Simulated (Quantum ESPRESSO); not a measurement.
# The (111) face of fcc Ca (6-atom slab): surface electronic structure, part 2 of 3

Wanted: the bands by layer, the work function or ionisation potential, and valence spectra of the (111) face of fcc Ca (6-atom slab).

Quantum ESPRESSO 7.5; DFT, PBEsol, plane waves, ultrasoft GBRV pseudopotentials, scalar-relativistic.

So far: Starting point; Relaxation.

## Step 3: Self-consistent run

The self-consistent run comes first.

Contents of scf.in:

```
&control
  calculation = 'scf'
  prefix = 'pes'
  outdir = './tmp'
  pseudo_dir = './pp'
  tprnfor = .true.
/
&system
  ibrav = 0
  nat = 6
  ntyp = 1
  ecutwfc = 40.0
  ecutrho = 200.0
  occupations = 'smearing'
  nbnd = 44
  smearing = 'fd'
  degauss = 0.00367
/
&electrons
  conv_thr = 3.6e-08
  mixing_beta = 0.3
  electron_maxstep = 120
  mixing_mode = 'local-TF'
/
ATOMIC_SPECIES
Ca 40.0780 ca_pbesol_v1.uspp.F.UPF
CELL_PARAMETERS angstrom
 3.951595350 0.000000000 0.000000000
 1.975797670 3.422180360 0.000000000
 0.000000000 0.000000000 32.132318540
ATOMIC_POSITIONS crystal
Ca 1.000000000 0.000000000 0.739652530
Ca 0.333333330 0.333333330 0.646405680
Ca 0.666666670 0.666666670 0.550205900
Ca 1.000000000 0.000000000 0.449794100
Ca 0.333333330 0.333333330 0.353594320
Ca 0.666666670 0.666666670 0.260347470
K_POINTS automatic
12 12 1 0 0 0
```

Started as:

```sh
$ OMP_NUM_THREADS=1 mpirun -n 4 pw.x -nk 4 -in scf.in > scf.out
```

The log of the run:

```text
[banner, memory and clock lines left out]
Program PWSCF v.7.5 starts

          URL

     Message from routine setup:
     using ibrav=0 with symmetry is DISCOURAGED, use correct ibrav instead

     G-vector sticks info

     bravais-lattice index     =            0
     lattice parameter (alat)  =       7.4674  a.u.
     unit-cell volume          =    2932.3380 (a.u.)^3
     number of atoms/cell      =            6
     number of atomic types    =            1
     number of electrons       =        60.00
     number of Kohn-Sham states=           44
     kinetic-energy cutoff     =      40.0000  Ry
     charge density cutoff     =     200.0000  Ry
     scf convergence threshold =      3.6E-08
     mixing beta               =       0.3000
     number of iterations used =            8  local-TF  mixing
     Exchange-correlation= SLA  PW   PSX  PSC
                           (   1   4  10   8   0   0   0)

     celldm(1)=   7.467433  celldm(2)=   0.000000  celldm(3)=   0.000000
     celldm(4)=   0.000000  celldm(5)=   0.000000  celldm(6)=   0.000000

     crystal axes: (cart. coord. in units of alat)
               a(1) = (   1.000000   0.000000   0.000000 )
               a(2) = (   0.500000   0.866025   0.000000 )
               a(3) = (   0.000000   0.000000   8.131480 )

     reciprocal axes: (cart. coord. in units 2 pi/alat)
               b(1) = (  1.000000 -0.577351  0.000000 )
               b(2) = (  0.000000  1.154701  0.000000 )
               b(3) = (  0.000000  0.000000  0.122979 )

     PseudoPot. # 1 for Ca read from file:
     ./pp/ca_pbesol_v1.uspp.F.UPF
     Pseudo is Ultrasoft + core correction, Zval = 10.0
     Generated by new atomic code, or converted to UPF format
     Using radial grid of  845 points,  6 beta functions with:
                l(1) =   0
                l(2) =   0
                l(3) =   1
                l(4) =   1
                l(5) =   2
                l(6) =   2
     Q(r) pseudized with  8 coefficients,  rinner =    1.500   1.500   1.500
                                                       1.500   1.500

     atomic species   valence    mass     pseudopotential
     Ca               10.00    40.07800     Ca( 1.00)

     12 Sym. Ops., with inversion, found ( 6 have fractional translation)

   Cartesian axes

     site n.     atom                  positions (alat units)
         1        Ca     tau(   1) = (   1.0000000   0.0000000   6.0144698  )
         2        Ca     tau(   2) = (   0.5000000   0.2886750   5.2562349  )
         3        Ca     tau(   3) = (   1.0000000   0.5773500   4.4739883  )
         4        Ca     tau(   4) = (   1.0000000   0.0000000   3.6574917  )
         5        Ca     tau(   5) = (   0.5000000   0.2886750   2.8752451  )
         6        Ca     tau(   6) = (   1.0000000   0.5773500   2.1170102  )

     number of k points=    19  Fermi-Dirac smearing, width (Ry)=  0.0037
                       cart. coord. in units 2pi/alat
        k(    1) = (   0.0000000   0.0000000   0.0000000), wk =   0.0138889
        k(    2) = (   0.0000000   0.0962251   0.0000000), wk =   0.0833333
        k(    3) = (   0.0000000   0.1924502   0.0000000), wk =   0.0833333
        k(    4) = (   0.0000000   0.2886753   0.0000000), wk =   0.0833333
        k(    5) = (   0.0000000   0.3849004   0.0000000), wk =   0.0833333
        k(    6) = (   0.0000000   0.4811254   0.0000000), wk =   0.0833333
        k(    7) = (   0.0000000  -0.5773505   0.0000000), wk =   0.0416667
        k(    8) = (   0.0833333   0.1443376   0.0000000), wk =   0.0833333
        k(    9) = (   0.0833333   0.2405627   0.0000000), wk =   0.1666667
        k(   10) = (   0.0833333   0.3367878   0.0000000), wk =   0.1666667
        k(   11) = (   0.0833333   0.4330129   0.0000000), wk =   0.1666667
        k(   12) = (   0.0833333  -0.6254631   0.0000000), wk =   0.1666667
        k(   13) = (   0.1666667   0.2886753   0.0000000), wk =   0.0833333
        k(   14) = (   0.1666667   0.3849004   0.0000000), wk =   0.1666667
        k(   15) = (   0.1666667  -0.6735756   0.0000000), wk =   0.1666667
        k(   16) = (   0.1666667  -0.5773505   0.0000000), wk =   0.0833333
        k(   17) = (   0.2500000  -0.7216882   0.0000000), wk =   0.0833333
        k(   18) = (   0.2500000  -0.6254631   0.0000000), wk =   0.1666667
        k(   19) = (   0.3333333  -0.5773505   0.0000000), wk =   0.0277778

     Dense  grid:   140145 G-vectors     FFT dimensions: (  36,  36, 288)

     Smooth grid:    99941 G-vectors     FFT dimensions: (  36,  36, 250)

     Initial potential from superposition of free atoms

     starting charge      59.9689, renormalised to      60.0000

     negative rho (up, down):  1.861E-05 0.000E+00
     Starting wfcs are   60 randomized atomic wfcs

     per-process dynamical memory:   137.6 Mb

     Self-consistent Calculation

     iteration #  1     ecut=    40.00 Ry     beta= 0.30
     Davidson diagonalization with overlap
     ethr =  1.00E-02,  avg # of iterations =  3.8

     negative rho (up, down):  1.883E-08 0.000E+00

     total energy              =    -449.01909082 Ry
     estimated scf accuracy    <       0.79979402 Ry

     iteration #  2     ecut=    40.00 Ry     beta= 0.30
     Davidson diagonalization with overlap
     ethr =  1.33E-03,  avg # of iterations =  2.2

     total energy              =    -448.96461617 Ry
     estimated scf accuracy    <       0.58456513 Ry

     iteration #  3     ecut=    40.00 Ry     beta= 0.30
     Davidson diagonalization with overlap
     ethr =  9.74E-04,  avg # of iterations =  2.6

     total energy              =    -449.00197031 Ry
     estimated scf accuracy    <       0.07357347 Ry

     iteration #  4     ecut=    40.00 Ry     beta= 0.30
     Davidson diagonalization with overlap
     ethr =  1.23E-04,  avg # of iterations =  4.2

     total energy              =    -449.00513145 Ry
     estimated scf accuracy    <       0.04557733 Ry

     iteration #  5     ecut=    40.00 Ry     beta= 0.30
     Davidson diagonalization with overlap
     ethr =  7.60E-05,  avg # of iterations =  2.1

     total energy              =    -449.00318473 Ry
     estimated scf accuracy    <       0.02348864 Ry

     iteration #  6     ecut=    40.00 Ry     beta= 0.30
     Davidson diagonalization with overlap
     ethr =  3.91E-05,  avg # of iterations =  7.2

     total energy              =    -449.00363877 Ry
     estimated scf accuracy    <       0.00623146 Ry

     iteration #  7     ecut=    40.00 Ry     beta= 0.30
     Davidson diagonalization with overlap
     ethr =  1.04E-05,  avg # of iterations =  9.1

[...]
estimated scf accuracy    <       0.00711381 Ry

     iteration # 11     ecut=    40.00 Ry     beta= 0.30
     Davidson diagonalization with overlap
     c_bands:  1 eigenvalues not converged
     ethr =  3.17E-06,  avg # of iterations = 11.2

     negative rho (up, down):  9.830E-04 0.000E+00

     total energy              =    -449.00322477 Ry
     estimated scf accuracy    <       0.00044072 Ry

     iteration # 12     ecut=    40.00 Ry     beta= 0.30
     Davidson diagonalization with overlap
     ethr =  7.35E-07,  avg # of iterations =  4.3

     negative rho (up, down):  2.984E-04 0.000E+00

     total energy              =    -449.00327519 Ry
     estimated scf accuracy    <       0.00010031 Ry

     iteration # 13     ecut=    40.00 Ry     beta= 0.30
     Davidson diagonalization with overlap
     ethr =  1.67E-07,  avg # of iterations =  3.2

     negative rho (up, down):  5.913E-05 0.000E+00

     total energy              =    -449.00327838 Ry
     estimated scf accuracy    <       0.00001620 Ry

     iteration # 14     ecut=    40.00 Ry     beta= 0.30
     Davidson diagonalization with overlap
     ethr =  2.70E-08,  avg # of iterations =  3.6

     negative rho (up, down):  2.944E-06 0.000E+00

     total energy              =    -449.00328176 Ry
     estimated scf accuracy    <       0.00000364 Ry

     iteration # 15     ecut=    40.00 Ry     beta= 0.30
     Davidson diagonalization with overlap
     ethr =  6.07E-09,  avg # of iterations =  3.4

     negative rho (up, down):  3.428E-05 0.000E+00

     total energy              =    -449.00328243 Ry
     estimated scf accuracy    <       0.00000255 Ry

     iteration # 16     ecut=    40.00 Ry     beta= 0.30
     Davidson diagonalization with overlap
     ethr =  4.26E-09,  avg # of iterations =  1.8

     negative rho (up, down):  2.774E-05 0.000E+00

     total energy              =    -449.00328270 Ry
     estimated scf accuracy    <       0.00000049 Ry

     iteration # 17     ecut=    40.00 Ry     beta= 0.30
     Davidson diagonalization with overlap
     ethr =  8.14E-10,  avg # of iterations =  1.9

     negative rho (up, down):  1.718E-05 0.000E+00

     total energy              =    -449.00328271 Ry
     estimated scf accuracy    <       0.00000011 Ry

     iteration # 18     ecut=    40.00 Ry     beta= 0.30
     Davidson diagonalization with overlap
     ethr =  1.78E-10,  avg # of iterations =  3.2

     negative rho (up, down):  1.795E-05 0.000E+00

     End of self-consistent calculation

          k = 0.0000 0.0000 0.0000 ( 12525 PWs)   bands (ev):

   -40.4797 -40.4797 -40.1200 -40.1141 -40.0006 -40.0006 -21.6070 -21.6070
   -21.4557 -21.4557 -21.4557 -21.4557 -21.2353 -21.1798 -21.1275 -21.1275
   -21.1189 -21.1189 -21.0743 -21.0678 -21.0102 -21.0102 -21.0102 -21.0102
    -2.1826  -1.9549  -1.4826  -0.8868  -0.1598   0.4968   1.7864   2.0705
     2.4148   2.9144   3.3575   3.8424   3.8424   3.8507   3.8507   3.8873
     4.0206   4.0207   4.0356   4.1220

          k = 0.0000 0.0962 0.0000 ( 12559 PWs)   bands (ev):

   -40.4791 -40.4791 -40.1194 -40.1137 -40.0001 -40.0001 -21.6061 -21.6061
   -21.4622 -21.4622 -21.4573 -21.4573 -21.2332 -21.1800 -21.1333 -21.1294
   -21.1262 -21.1202 -21.0731 -21.0678 -21.0164 -21.0163 -21.0117 -21.0117
    -2.0800  -1.8537  -1.3841  -0.7910  -0.0674   0.5905   1.8051   2.1109
     2.4458   2.9139   3.3241   3.7020   3.7133   3.7979   3.8738   3.9080
     3.9138   3.9441   4.0328   4.0717

          k = 0.0000 0.1925 0.0000 ( 12589 PWs)   bands (ev):

   -40.4777 -40.4777 -40.1177 -40.1125 -39.9987 -39.9987 -21.6034 -21.6034
   -21.4797 -21.4797 -21.4615 -21.4615 -21.2275 -21.1819 -21.1487 -21.1439
   -21.1342 -21.1239 -21.0711 -21.0680 -21.0333 -21.0328 -21.0159 -21.0158
    -1.7781  -1.5566  -1.0956  -0.5120   0.1991   0.8570   1.8571   2.2189
     2.5249   2.8940   3.1956   3.3756   3.3998   3.5283   3.5714   3.7349
     3.9017   4.0555   4.0743   4.1402

          k = 0.0000 0.2887 0.0000 ( 12591 PWs)   bands (ev):

   -40.4758 -40.4758 -40.1153 -40.1109 -39.9968 -39.9968 -21.5997 -21.5997
[...]
3.8749   4.0740   4.0929   4.1452

          k = 0.0000 0.3849 0.0000 ( 12565 PWs)   bands (ev):

[...]
3.8741   4.0103   4.0794   4.0802

          k = 0.0000 0.4811 0.0000 ( 12513 PWs)   bands (ev):

[...]
3.7756   3.9239   4.0104   4.0220

          k = 0.0000-0.5774 0.0000 ( 12466 PWs)   bands (ev):

[...]
3.7313   3.8911   3.9763   3.9837

          k = 0.0833 0.1443 0.0000 ( 12599 PWs)   bands (ev):

[...]
3.9032   4.0246   4.0450   4.1446

          k = 0.0833 0.2406 0.0000 ( 12598 PWs)   bands (ev):

[...]
3.8432   4.0219   4.0811   4.1946

          k = 0.0833 0.3368 0.0000 ( 12543 PWs)   bands (ev):

[...]
3.8402   3.9844   3.9960   4.1133

          k = 0.0833 0.4330 0.0000 ( 12536 PWs)   bands (ev):

[...]
3.7213   3.8630   3.8754   4.1588

          k = 0.0833-0.6255 0.0000 ( 12475 PWs)   bands (ev):

[...]
3.6286   3.7545   3.7776   4.1419

          k = 0.1667 0.2887 0.0000 ( 12545 PWs)   bands (ev):

[...]
3.7970   3.9370   3.9429   4.1144

          k = 0.1667 0.3849 0.0000 ( 12525 PWs)   bands (ev):

[...]
3.5835   3.7700   3.7771   4.1889

          k = 0.1667-0.6736 0.0000 ( 12475 PWs)   bands (ev):

[...]
3.4233   3.5649   3.5874   4.2884

          k = 0.1667-0.5774 0.0000 ( 12452 PWs)   bands (ev):

[...]
3.3542   3.4561   3.5089   4.2820

          k = 0.2500-0.7217 0.0000 ( 12472 PWs)   bands (ev):

[...]
3.2199   3.5054   3.5109   4.3614

          k = 0.2500-0.6255 0.0000 ( 12481 PWs)   bands (ev):

[...]
-21.1688 -21.1653 -21.0836 -21.0829 -21.0680 -21.0675 -21.0592 -21.0584
     0.9458   1.0720   1.3803   1.5970   1.6609   1.7145   1.8867   2.0104
     2.1320   2.2864   2.3788   2.4374   2.6361   2.6720   2.7623   2.8139
     3.0695   3.2697   3.2988   4.4322

          k = 0.3333-0.5774 0.0000 ( 12456 PWs)   bands (ev):

   -40.4709 -40.4709 -40.1081 -40.1081 -39.9919 -39.9919 -21.5906 -21.5906
   -21.5230 -21.5230 -21.5211 -21.5211 -21.2048 -21.2048 -21.2026 -21.1851
   -21.1702 -21.1702 -21.0746 -21.0746 -21.0714 -21.0714 -21.0680 -21.0673
     1.5220   1.5409   1.5409   1.6235   1.6459   1.6459   1.9012   1.9747
     1.9747   2.2827   2.2827   2.3361   2.6070   2.7158   2.7158   2.8828
     2.8828   3.0924   3.1336   4.6164

     the Fermi energy is     1.7853 ev

!    total energy              =    -449.00328271 Ry
     estimated scf accuracy    <          3.6E-09 Ry
     smearing contrib. (-TS)   =      -0.00488761 Ry
     internal energy E=F+TS    =    -448.99839510 Ry

     The total energy is F=E-TS. E is the sum of the following terms:
     one-electron contribution =   -1967.86506379 Ry
     hartree contribution      =     978.48874160 Ry
     xc contribution           =     -69.76279432 Ry
     ewald contribution        =     610.14072142 Ry

     convergence has been achieved in  18 iterations

     negative rho (up, down):  1.795E-05 0.000E+00

     Forces acting on atoms (cartesian axes, Ry/au):

     atom    1 type  1   force =     0.00000000    0.00000000    0.00098567
     atom    2 type  1   force =     0.00000000   -0.00000000   -0.00107356
     atom    3 type  1   force =     0.00000000   -0.00000000   -0.00444388
     atom    4 type  1   force =    -0.00000000   -0.00000000    0.00444388
     atom    5 type  1   force =    -0.00000000   -0.00000000    0.00107356
     atom    6 type  1   force =     0.00000000    0.00000000   -0.00098567

     Total force =     0.006614     Total SCF correction =     0.000218

     XML data file, charge density, pseudopotentials, collected wavefunctions

                                        0.00s GPU  (     506 calls)
```

Run time: 71 s. Hardware: 4 MPI ranks of Intel Xeon 6975P-C (Granite Rapids), shared host.

## Step 4: Planar potential and vacuum level

pp.x writes the bare plus Hartree potential and average.x takes its planar mean, whose flat part in the vacuum is the vacuum level.

Contents of pp.in:

```
&inputpp
  prefix = 'pes'
  outdir = './tmp'
  filplot = 'v.dat'
  plot_num = 11
/
```

Contents of average.in:

```
1
v.dat
1.0
400
3
3.779
```

Started as:

```sh
$ OMP_NUM_THREADS=1 pp.x -in pp.in > pp.out
$ OMP_NUM_THREADS=1 average.x < average.in > average.out
```

The log of the run:

```text
[banner, memory and clock lines left out]
Program POST-PROC v.7.5 starts

          URL

     ./tmp/pes.save/

     IMPORTANT: XC functional enforced from input :
     Exchange-correlation= PBESOL
                           (   1   4  10   8   0   0   0)
     Any further DFT definition will be discarded
     Please, verify this is what you really want

     G-vector sticks info

     negative rho (up, down):  1.795E-05 0.000E+00

     Calling punch_plot, plot_num =  11
     Writing data to file  v.dat
     Message from routine chdens:
     namelist plot not found or invalid, exiting
```

The job ended after 3.5 s (1 MPI rank).

Numbers from this step:

* work function, upper face: 2.867 eV
* work function, lower face: 2.867 eV

The planar mean, electrostatic potential oscillates, so the rows of the table below give means over windows of 3.09 Å about each position, cut where the curve ends. Its maxima inside the range that stand out by 2 % of the span (Å: eV): 9.9: 1.28, 12.9: 1.48, 16.1: 1.76, 19.2: 1.48, 22.3: 1.28. Its minima: 8.4: -11.3, 11.3: -11.1, 14.5: -11.2, 17.7: -11.2, 20.8: -11.1, 23.8: -11.3.

From the Fermi level. Planar mean, electrostatic potential against z; means over each step:

```csv
z (Å),"planar mean, electrostatic potential (eV)"
1.54,2.87
4.63,2.78
7.72,-3.38
10.81,-3.43
13.90,-3.38
16.99,-3.24
20.09,-3.34
23.17,-3.62
26.27,2.11
29.35,2.86
```

[end of part 2 of 3]

[Logs are printed without paths, hosts, clocks, repeated set-up lines and the standing remarks that a program may print on its own settings, such as how far it seeks lower states.]

[Hosts, paths, dates, database ids (printed as entryN), source tags and the programs' standing remarks are cut or masked in the printed files.]

[Maps of the electrostatic potential energy from the unnamed code leave out the sawtooth potential of an applied field or a dipole correction, so their vacuum need not be flat; work functions include it.]
